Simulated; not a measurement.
# GaN (F-43m): In_Ga, q = −1, part 2 of 2

How does the lattice of GaN (F-43m) respond to In_Ga at charge −1, and which states lie at the filling edge? The model is a cell of 54 host atoms with 1 Ga taken out and 1 In put in.

Plane-wave PAW DFT, r2SCAN; relaxation and single points of a defect supercell at fixed charge in a uniform background.

So far: The starting structure; Relaxing the atoms, r2SCAN.

### Step 3. Single point

Level of this step: plane-wave PAW DFT, r2SCAN; single point of a charged defect supercell on the structure relaxed with r2SCAN; PAW set soft_1.

This run also reports how far each state near the gap is spread, and the spin density at the nuclei.

The input, qm1_M1.point/input.yaml:

```yaml
crystal:
  checkpoint: "../qm1_M1.relax.run"
  host: checkpoint
total_charge: -1
basis:
  ecutwfc: 500
  xc_grid: 2
hamiltonian:
  xc: r2scan
  pseudopotentials: { kind: paw, paw: { folder: soft_1 } }
kpoints:
  mp_grid: { grid: [2, 2, 2], shift: [0.5, 0.5, 0.5] }
magnetization:
  spin_polarized: true
  initial_magnetization: 1
  spin_locking: { lock_magnetization: hard }
scf:
  occupations: { method: fixed }
  max_iter: 100
output:
  forces: true
  eigenvalues: true
  charged_corrections:
    epsilon: 6.0
    static_epsilon: 10.56
    defect_position: [0.333333, 0.666667, 0.666667]
  eigenstates: { localisation: true }
  populations: true
  efg: {}
  band_densities: [{ bands: [v1, v1] }, { bands: [c1, c1] }]
  write_density: true
  write_potential: true
  volumetric_format: npy
checkpoint:
  read: "../qm1_M1.relax.run"
  write: "../qm1_M1.point.run"
  compress: false
  write_wavefunctions: false
  write_every: 100000
```

On the command line:

```bash
> dft run input.yaml --threads 4 --pin off --max-ram 7536MiB --backend cpu --events-out ev --progress --plain --runs-dir out
```

Numbers of over 12 decimals in the logs are rounded to 6 here.

Output:

```text
[...]
crystal.checkpoint: the structure is that of <dir>, a `relax` run, at its step 5: its result, under r2scan at a charge of -1 e; 54 atoms read, 0 with a starting moment; crystal.structure_sha256 for this input is
In: output.efg is read without spin–orbit coupling, which moves field gradients at and beside such atoms by some per cent and up to a factor of two; PAW files take it under magnetization.noncollinear and magnetization.spin_orbit
[...]
Crystal: 54 atoms, lattice volume = 614.353 Å³
Basis set: ecut = 500 eV, 15593 PW (Γ), exchange–correlation on 144×144×144 points (8 copies of the dense FFT grid, shifted against one another)
Bands: 298, of which v1, the nominal top of the filled ones, is band 244 counted from 1 (243 counted from 0)
Symmetry: 1 space group operations
[...]
k-points: 4 of 8 (time reversal used)
[...]
Stability of the state it starts from, as read at its close in the collinear treatment: not read, because the mixer in use, unlike msr1, does not test its closes by its own steps (another_mixer); its run was given moments
Starting moments: Σ|m| = 1 μB on 54 of 54 sites; this step starts from the density that it was given
[...]
SCF iter   1: F=—  HF=-114568.971857 eV  |F-HF|=—  |Δ(HF+E_count)|=         —  Δρ=8.47e-7 (↑8.39e-7 ↓8.47e-7)  dr2=1.74e-8  dr2_τ=7.70e-11  dr2_m=7.49e-12  M=1.000 μB ∫|m|=1.083 μB  β_m=1.20  ethr=1.13e-11  ⟨swp⟩=3.0  Hψ=5876  notcnv=0
[...]
SCF iter   2: F=-114568.971857 eV  HF=-114568.971857 eV  |F-HF|=1.31e-8  |Δ(HF+E_count)|=   1.36e-8  Δρ=6.62e-7 (↑6.62e-7 ↓6.61e-7)  dr2=1.07e-8  dr2_τ=4.63e-11  dr2_m=1.68e-12  M=1.000 μB ∫|m|=1.083 μB  ethr=3.57e-12  ⟨swp⟩=6.0  Hψ=10396  notcnv=0
SCF 1 converged in 2 iterations: F = -114568.971857 eV  dr2 = 1.07e-8
[...]
this state was not tested for a lower state beside it, because the mixer in use, unlike msr1, does not test its closes by its own steps (another_mixer; see scf.mixing.algorithm and scf.lower_state_search)
SCF converged after 2 iterations
Magnetization: 1.0000 μB (244.0000 up, 243.0000 down)
Absolute magnetization: 1.0416 μB (∫|ρ↑−ρ↓|, with the PAW one-centre terms)
[...]
Per-site moments (μB) at R_I (Å): [(0.00238965, 0.803644), (0.018986, 0.803642), (0.00254903, 0.803642), [... 51 left out ...]
Free energy (F): -114568.971857 eV
[...]
Internal energy: -114568.971857 eV  (E = F + TS)
E sigma→0 (E₀):  -114568.971857 eV
Fermi energy:    12.893363 (↑ 13.358283, ↓ 9.621935) eV
[...]
--- Forces (eV/Å), atoms counted from 1 ---
  atom   1  Ga     0.00071616    -0.00016221    -0.00006810
  atom   2  N      0.00017211     0.00004602     0.00029623
  [... 2 atoms left out ...]
  atom   5  Ga     0.00197882    -0.00039305    -0.00142505
  [... 12 atoms left out ...]
  atom  18  N      0.00141589    -0.00101995     0.00057784
  [... 2 atoms left out ...]
  atom  21  Ga    -0.00099613    -0.00094729     0.00164167
  [... 1 atom left out ...]
  atom  23  Ga     0.00183608     0.00180075     0.00093335
  [... 6 atoms left out ...]
  atom  30  N     -0.00056100     0.00046876    -0.00010052
  atom  31  Ga     0.00072792     0.00136528    -0.00024994
  [... 2 atoms left out ...]
  atom  34  N      0.00040605    -0.00055354     0.00130430
  atom  35  In    -0.00021491     0.00195186    -0.00155604
  atom  36  N      0.00314011     0.00145974     0.00353790
  [... 16 atoms left out ...]
  atom  53  Ga     0.00091495     0.00181807     0.00016941
  [... 1 atom left out ...]
  max |Σ_I F_I| component: 1.02e-2 eV/Å
--- PAW observables at the nuclei: V_zz in 10²¹ V/m², potentials from the cell's mean, atoms counted from 1 ---
  [... 8 lines on atoms farther from the defect left out ...]
  atom   5  Ga V_zz =    +1.283477   η = 0.9036   by run symmetry: allowed
            electrostatic potential = -4135.557730 V   contact ρ = 191346.409469 e/Å³   contact ρ_s (e/Å³): all electrons +0.763082, valence +0.752671
  [... 24 lines on atoms farther from the defect left out ...]
  atom  18  N  V_zz =    -0.834532   η = 0.1556   by run symmetry: allowed
[...]
atom  21  Ga V_zz =    +1.285086   η = 0.9024   by run symmetry: allowed
[...]
atom  23  Ga V_zz =    -1.209922   η = 0.9950   by run symmetry: allowed
[...]
atom  30  N  V_zz =    -0.834482   η = 0.1557   by run symmetry: allowed
[...]
atom  31  Ga V_zz =    +1.211782   η = 0.9965   by run symmetry: allowed
[...]
atom  34  N  V_zz =    -0.834092   η = 0.1564   by run symmetry: allowed
[...]
atom  35  In V_zz =    +0.150666   η = 0.0947   by run symmetry: allowed
[...]
atom  36  N  V_zz =    -0.663763   η = 0.0008   by run symmetry: allowed
[...]
atom  53  Ga V_zz =    -1.209388   η = 0.9985   by run symmetry: allowed
[...]
--- Charged-cell corrections in eV (Makov–Payne, q = -1.000 e, ε = 6.000 of the electrons, 10.560 with the ions) ---
[...]
E_corr1          = +0.407697  (monopole, q²α_M/2εL)
  F Makov-Payne    = n/a  (the rows are of the electrons' constant alone; dft place-levels tells what screens the charge)
[...]
--- Band table (eV; the first three rows and the last of 8) ---
[...]
[... further k-points left out ...]
--- Löwdin populations: 54 sites ---
  site symbol       q [e]    m [muB]
     0     Ga     12.1876     0.0131
     1      N      5.8178     0.0224
  [... 2 atoms left out ...]
     4     Ga     12.1905     0.0132
  [... 12 atoms left out ...]
    17      N      5.8499     0.0317
  [... 2 atoms left out ...]
    20     Ga     12.1905     0.0132
  [... 1 atom left out ...]
    22     Ga     12.1899     0.0126
  [... 6 atoms left out ...]
    29      N      5.8499     0.0317
    30     Ga     12.1898     0.0125
  [... 2 atoms left out ...]
    33      N      5.8499     0.0318
    34     In     12.0354     0.0323
    35      N      5.8493     0.0295
  [... 16 atoms left out ...]
    52     Ga     12.1898     0.0125
  [... 1 atom left out ...]
  spilling = 0.001737 (of n_electrons = 487.000000)
--- Band densities, each state counted as filled ---
  window                                       electrons  max residual (eV)  cut levels
  bands: [v1, v1]                    1.000000 + 1.000000             1.7e-5           0
  bands: [c1, c1]                    1.000000 + 1.000000             2.7e-5           0
```

It took 2 min on 4 threads of Arm Neoverse V1, shared host; peak memory 4.8 GiB.

States next to the filling edge at the first k-point, on the run's own zero (eigenstates.tsv). The participation number counts the atoms that a state is spread over, of 54; bands count from 0.

```
spin  band  energy (eV)  occupation  participation  largest share on  share
down   237        8.938        1.00           28.8               N12   0.06
down   238        8.938        1.00           28.5               N30   0.08
down   239        9.168        1.00           30.1               N34   0.09
down   240        9.168        1.00           30.0               N30   0.08
down   241        9.622        1.00           31.3               N34   0.07
down   242        9.622        1.00           31.3               N30   0.07
down   243       12.428        0.00           52.9              In35   0.03
down   244       14.110        0.00           45.6              In35   0.06
down   245       14.206        0.00           50.9              In35   0.04
down   246       14.266        0.00           50.3              Ga15   0.03
down   247       14.266        0.00           50.3              Ga11   0.03
  up   238        8.897        1.00           28.6               N30   0.08
  up   239        9.126        1.00           30.4               N34   0.08
  up   240        9.126        1.00           30.4               N30   0.07
  up   241        9.579        1.00           31.6               N34   0.07
  up   242        9.579        1.00           31.6               N30   0.07
  up   243       12.350        1.00           52.7              In35   0.03
  up   244       14.029        0.00           43.6              In35   0.06
  up   245       14.137        0.00           50.3              In35   0.04
  up   246       14.205        0.00           50.2              Ga23   0.03
  up   247       14.205        0.00           50.2              Ga31   0.03
  up   248       14.568        0.00           44.6              In35   0.07
```

Valence electrons by atom (Löwdin), nearest atoms first, with the excess over far atoms of the same element, which can also hold differences between inequivalent host sites (the log counts sites from 0):

```
atom  distance from the centre (Å)  electrons  excess
In35                          0.01     12.035       -
 N36                          2.09      5.849   0.030
 N18                          2.10      5.850   0.031
 N34                          2.10      5.850   0.031
 N30                          2.11      5.850   0.031
Ga23                          3.19     12.190   0.004
 Ga5                          3.20     12.191   0.005
Ga31                          3.20     12.190   0.004
```

The atoms' spheres hold 0.60 of the 1 μB, none over 0.03 μB.

Isotropic hyperfine couplings from the contact spin densities (Fermi contact term with core polarisation, no dipolar part), the largest:

```
atom  isotope  distance from the centre (Å)  contact spin density (e/Å³)  A (MHz)
In35    115In                          0.01                         3.53    516.1
Ga15     69Ga                          5.50                        0.944    150.4
Ga27     69Ga                          5.50                        0.943    150.4
Ga11     69Ga                          5.50                        0.943    150.3
 Ga9     69Ga                          5.50                        0.925    147.5
 Ga3     69Ga                          4.50                        0.827    131.9
Ga45     69Ga                          4.51                        0.827    131.8
 Ga7     69Ga                          4.51                        0.827    131.8
Ga33     69Ga                          3.21                        0.803    128.1
Ga17     69Ga                          3.21                        0.803    128.1
```

Spin density in the ac plane at fractional y = 0.667, through the centre, with atoms of Ga and In within 0.45 Å of it.

Ten even steps from '0' (-9.33 × 1e-3 e/Å³) to '9' (7.11 × 1e-3 e/Å³), each cell a mean:
```
357766676356666665356666665
667777777666666666666666666
555677876555666666555666666
566557886556656666556556666
569855787558865666567765666
657975688656975666656875567
655665554555565565555665565
056555653246555662056555552
257767775347876776246665665
667778888557888777666666666
555677887655678776555566666
566556776555557776556656666
568865777568855777568865666
657975677657975677657975677
665665566655675566655665565
056555562056555662056555562
257666665246666665246666665
666766666566666666656666666
555666666555566666555566666
566656665556556666566556666
568865666567765666567765666
557975566556875666656875566
655665565555665565655665555
056555662056555563156555552
```
Columns run along a (9.5 Å), rows up along c (9.5 Å). Atoms in or near the plane, at fractional coordinates: Ga at (0.00, 0.00), Ga at (0.00, 0.33), Ga at (0.00, 0.67), Ga at (0.33, 0.00), Ga at (0.33, 0.33), In at (0.33, 0.67), Ga at (0.67, 0.00), Ga at (0.67, 0.33), Ga at (0.67, 0.67).

Valence density in the ac plane at fractional y = 0.667, through the centre, with atoms of Ga and In within 0.45 Å of it. It is the smooth field of the valence electrons, not physical close to the nuclei.

Values in e/Å³, 13 rows by 16 columns, each cell a mean:
```
11  1  0  0  1 10  4  0  0  0  7  8  1  0  0  3
 1  1  0  0  0  0  1  0  0  0  0  1  0  0  0  0
 1  1  1  0  0  0  1  1  0  0  0  1  1  1  0  0
 5  1  1  1  4  5  1  1  1  1  9  2  1  1  1  8
20  1  0  0  2  8  4  0  0  1 16 13  1  0  0  9
 1  1  0  0  0  1  1  0  0  0  0  1  0  0  0  0
 0  1  1  0  0  0  1  1  0  0  0  1  1  0  0  0
 1  1  1  1  1  2  1  1  1  1  2  1  1  1  1  3
22  1  0  0  4 27  4  0  0  1 21 12  1  0  0 12
 4  1  0  0  0  4  2  0  0  0  2  4  1  0  0  1
 0  1  0  0  0  0  1  1  0  0  0  1  1  0  0  0
 1  1  1  0  1  1  1  1  1  0  1  1  1  1  0  1
14  1  1  0  5 22  2  1  0  1 19  6  1  1  1 13
```
Columns run along a (9.5 Å), rows up along c (9.5 Å). Atoms in or near the plane, at fractional coordinates: Ga at (0.00, 0.00), Ga at (0.00, 0.33), Ga at (0.00, 0.67), Ga at (0.33, 0.00), Ga at (0.33, 0.33), In at (0.33, 0.67), Ga at (0.67, 0.00), Ga at (0.67, 0.33), Ga at (0.67, 0.67).

Electrostatic potential energy in the ac plane at fractional y = 0.667, through the centre, with atoms of Ga and In within 0.45 Å of it. With pseudopotentials it is smooth inside the atoms' cores, unlike the true potential.

Ten even steps from '_' (-12 eV) to '@' (51 eV), each cell a mean:
```
@@##--::------::**@@%%--::------::**@@%%--::------::**
--==::::--------::--==::::------::::====::::--------::
::::::------------::::::------------::::::------------
------------------------------------------------------
----::::----::::::----::::--------------....----------
::--::::--::..____..::--::::--::::::::::::..::--::::::
++::::----::__________::------::==##++::::----::::++##
@@**::------..__________::----::==@@@@**::------::++@@
@@%%--::----::__________..------::**@@%%--::----::::**
====::::------::________..--------::--==::::------::::
::::::------------......::----------::::::::----------
------------------------------------------------------
----....--------------------------------....------::--
::--::..::--::::::::--::..::--::::::::--::..::--::::::
++::::------::==##++::::::----::==##++::::------::==##
@@**::------::++@@@@**::------::==@@@@**::------::++@@
@@%%--::----::::**@@%%--::------::**@@%%--::------::**
====::::------::::====::::--------::====::::------::::
::::::::----------::::::::----------::::::::----------
------------------------------------------------------
----....------::------....------::------....------::--
::--::..::--::::::::::::..::--::::::::--::..::--::::::
++::::------::++##**::::------::==##++::::----::::++%%
@@**::------::==@@@@**::------::++@@@@**::------::++@@
```
Columns run along a (9.5 Å; values clipped at the 3rd and 97th percentile), rows up along c (9.5 Å). Atoms in or near the plane, at fractional coordinates: Ga at (0.00, 0.00), Ga at (0.00, 0.33), Ga at (0.00, 0.67), Ga at (0.33, 0.00), Ga at (0.33, 0.33), In at (0.33, 0.67), Ga at (0.67, 0.00), Ga at (0.67, 0.33), Ga at (0.67, 0.67).

From the caveats of place-levels on the r2SCAN run of this state at a 2×2×2 shifted mesh, each cut to its opening words:

- charge −1 (1 μB): it parts from the run at its places by a charge that spreads by about 2.8 Å along one vector (1.3 Å or more is wide), by its potential at epsilon 6, taken for [...]
- charge −1 (1 μB): a band-filling correction moves a carrier to the host's band edge, which changes its energy by -1.440 eV
- charge −1 (1 μB): its alignment with the host at atomic sites is doubtful: the mean over the far sites moves by +0.0657 eV from their farther parts to their nearer, more than [...]
- charge −1 (1 μB): flagged: stability check not made

### Step 4. What came out

| Quantity | Value |
| --- | --- |
| charge | −1 |
| total moment | 1.00 μB, locked in the input |
| energy gained in the first finished relaxation of this state as set up | 2.16 eV, from the randomly displaced start |
| largest displacement from the ideal sites | 0.15 Å |
| neighbours of In35 | N 2.10, N 2.10, N 2.10, N 2.10, Ga 3.21, Ga 3.21, Ga 3.21, Ga 3.21, Ga 3.21, Ga 3.21, Ga 3.21, Ga 3.21, Ga 3.21, Ga 3.21 Å |
| move of In35 off its site | 0.00 Å |
| states at the filling edge | highest filled above lowest empty |

At charge −1 the cell relaxes by 2.16 eV from its start (a figure that depends in part on that start) in its first finished relaxation; after the last one (r2SCAN) atoms stand up to 0.15 Å from the ideal sites. place-levels (r2SCAN) holds charge −1 at 1 μB, and puts (0/−1) at 2.20 eV (with band filling) above the valence top, with a gap of 2.17 eV. The energy fell by 2.157 eV from the randomly displaced start; against the sites as typed, N34 ends farthest off, by 0.15 Å, once the mean shift is taken out. Against a neutral run at the same places, place-levels reads the difference in charge as wide (2.77 Å where it is widest against the cell, wide from 1.35 Å); the carrier so read can be that of either run. Under r2SCAN at a 2×2×2 shifted mesh, the highest filled level lies above the lowest empty one, over k-points or spin channels, which fixed occupations don't describe. Under r2SCAN at a 2×2×2 shifted mesh, the place-levels run that reads this state adds a band-filling term of -1.44 eV, which it does where it finds carriers beyond a band edge of the host. Under r2SCAN the spin or a carrier reads as spread out; as far as it is, those hyperfine couplings shrink as the cell grows and aren't those of a centre alone. Keep in mind: r2SCAN makes the gap too small and tends to spread out bound carriers; spin–orbit coupling, which can matter with heavy atoms, is left out.

[Logs are printed without paths, hosts, clocks, repeated set-up lines and the standing remarks that a program may print on its own settings, such as how far it seeks lower states.]

[Hosts, paths, dates, database ids (printed as entryN), source tags and the programs' standing remarks are cut or masked in the printed files.]

[A defect's name tells the site on which it was built; relaxed atoms can leave that site.]

[For some hosts the program warned that the k-mesh of the response run may be too coarse for force constants and the static dielectric constant; such warnings are not shown here.]
